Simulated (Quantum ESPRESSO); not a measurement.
# NaFeO2: energy over the lowest, no spin polarisation against volume, fitted and tested on a withheld row

System: NaFeO2, 1 Na, 1 Fe and 2 O in the cell, space group R-3m. From the study “NaFeO2: orders under volume”.

Method: LDA with U = 4.5 eV on Fe d; plane waves with GBRV 1.5 LDA potentials (Quantum ESPRESSO 7.5). Settings shared by all rows: cutoff 544.23 eV, fermi-dirac occupations, smearing width 0.1 eV. Dashes mark runs that did not finish or were not started for lack of time.

Computed values, one withheld:

```
volume (factor)  energy over the lowest, no spin polarisation (meV an atom)
            0.8                                                       423.3
           0.86                                                       406.7
           0.92                                                       443.5
           0.96                                                           ?
              1                                                       546.6
           1.05                                                       631.5
            1.1                                                       726.5
```

Fit the rows given and predict the energy over the lowest, no spin polarisation at volume = 0.96 factor.

**Law.** Energy against volume follows the Birch–Murnaghan form, which is a polynomial in the Eulerian strain: third order, a cubic in t = (V/0.96)^(−2/3) − 1. In symbols, E = c0 + c1 t + c2 t² + c3 t³, with energy over the lowest, no spin polarisation in meV an atom.

**Fit.** Least squares on 6 rows gives c0 = 488.983, c1 = -1874.85, c2 = 10200.1 and c3 = 2899.13.

```
volume (factor)          t  computed     fit  computed − fit
            0.8    0.12924     423.3  423.31           -0.01
           0.86    0.07609     406.7  406.66            0.04
           0.92   0.028779     443.5  443.54           -0.04
              1  -0.026848     546.6  546.61           -0.01
           1.05  -0.057992     631.5  631.45            0.05
            1.1  -0.086758     726.5  726.53           -0.03
```

The slope vanishes at t = 0.08856, so the minimum lies at V = 0.96 × (1 + t)^(−3/2) = 0.8453. That is the minimum of this magnetic state alone.

Shape and fractional positions are held, so this modulus can lie above that of a cell free to relax.

**Prediction.** At volume = 0.96 factor, t = 0, so the law predicts 488.98 meV an atom. The computed value is 488.9 meV an atom, 0.08 below the prediction. The row lies between fitted rows, so this is an interpolation. The miss is 2.4 times the rms residual of the fit, 0.03.

Wall times in the study that this comes from, which may hold more runs than are used here (Quantum ESPRESSO's pw.x, NaFeO2, cutoff 544.2 eV), all on 4 MPI ranks of Arm Neoverse V1, shared host:

| run | level | atoms | k-mesh | runs | wall time |
| --- | --- | --- | --- | --- | --- |
| SCF | LDA+U, spin-polarised | 4 | 8×8×8 | 8 | 46 to 74 s each |
| SCF | LDA+U, spin-polarised | 8 | 4×8×8 | 7 | 6 to 11 min each |
| SCF | LDA+U | 4 | 8×8×8 | 7 | 23 to 40 s each |
| SCF (stopped at its time limit) | LDA+U, spin-polarised | 8 | 4×8×8 | 1 | 4.9 min |

[Logs and program files are shortened in this print: banners, set-up blocks, solver, clock and traceback lines can be left out without a mark of their own.]

[Logs are printed without paths, hosts, clocks, repeated set-up lines and the standing remarks that a program may print on its own settings, such as how far it seeks lower states.]

[Hosts, paths, dates, database ids (printed as entryN), source tags and the programs' standing remarks are cut or masked in the printed files.]

[Where a cell is said to come from a database of computed structures, the database is the Materials Project.]
